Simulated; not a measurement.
# TePd (P6_3/mmc): vibrational entropy S against temperature, fitted and tested on a withheld row

System: TePd (P6_3/mmc), 2 Te and 2 Pd in the cell. Cell as run: a = 4.157, b = 4.157, c = 5.617 Å, angles 90.0, 90.0, 120.0°, 4 atoms. From the study “TePd (P6_3/mmc): from the cell to its phonons”.

Method: DFT PBEsol, scalar-relativistic, plane waves, PAW; PAW set soft_1. Settings shared by all rows: cutoff 420 eV, 16×16×10 k-mesh, 2×2×2 q-mesh, Methfessel-Paxton occupations, smearing width 0.2 eV, PAW set soft 1. The program's warnings: eigensolver not converged and phonon interpolation lacks quadrupole term. The q mesh stands for a supercell only 8.3 Å across, so branches between the solved wavevectors are rough. Spin-orbit coupling is left out, which can matter for the heavy elements here. A phonon run warned that its eigensolver left some bands unconverged in a pass. These are harmonic frequencies at zero temperature: anharmonic shifts, linewidths and thermal expansion are left out.

Harmonic thermodynamic functions per atom, from the density of states. Interpolated from a 2×2×2 q mesh, rough between the solved points.

The table, with one value held back:

```csv
temperature (K),vibrational entropy S (J/mol-atom/K)
0,0.00
50,7.17
100,18.83
200,34.28
300,44.02
400,51.07
500,?
600,61.08
700,64.91
800,68.23
900,71.16
1000,73.78
```

Fit the rows given and predict the vibrational entropy S at temperature = 500 K.

**Law.** At high temperature the harmonic entropy is S = 3R [ln(T/θ₀) + 1] + b/T², with kθ₀ the geometric mean of ħω, so S − 3R ln T is a straight line in 1/T² (3R = 24.943 J/(mol K), T in K). Only rows from 300 K up are used. In symbols, S − 3R ln T = c0 + c1 (10⁴/T²), with vibrational entropy S in J/mol-atom/K.

**Fit.** Least squares on 7 rows: the means are 0.0371096 for 10⁴/T² and -98.4502 for S − 3R ln T; the sums about the means are Sxx = 0.00829651 and Sxy = 0.0223838. So c1 = Sxy/Sxx = 2.698 and c0 = -98.4502 − c1 × 0.0371096 = -98.5503.

```csv
temperature (K),10⁴/T²,S − 3R ln T,computed,fit,computed − fit
300,0.11111,-98.2517,44.02,44.021,-0.001
400,0.0625,-98.3775,51.07,51.066,0.004
600,0.027778,-98.4812,61.08,61.086,-0.006
700,0.020408,-98.4962,64.91,64.911,-0.001
800,0.015625,-98.5069,68.23,68.229,0.001
900,0.012346,-98.5149,71.16,71.158,0.002
1000,0.01,-98.5229,73.78,73.780,0.000
```

The intercept is 3R (1 − ln θ₀), so θ₀ = exp(1 − c0/3R) = 141 K, or 98.2 cm⁻¹.

**Prediction.** At temperature = 500 K, 10⁴/T² = 0.04, the fit gives S − 3R ln T = -98.4424, so the law predicts 56.571 J/mol-atom/K. The computed value is 56.57 J/mol-atom/K, within one unit of its last digit of the prediction. The row lies between fitted rows, so this is an interpolation.

Cost of the run (DFPT phonons, PBEsol, TePd, 4 atoms, k-mesh 16×16×10, cutoff 420 eV, q-mesh 2×2×2): 9.4 min of wall time on 8 threads of Arm Neoverse V1, shared host.

[Logs are printed without paths, hosts, clocks, repeated set-up lines and the standing remarks that a program may print on its own settings, such as how far it seeks lower states.]

[Hosts, paths, dates, database ids (printed as entryN), source tags and the programs' standing remarks are cut or masked in the printed files.]
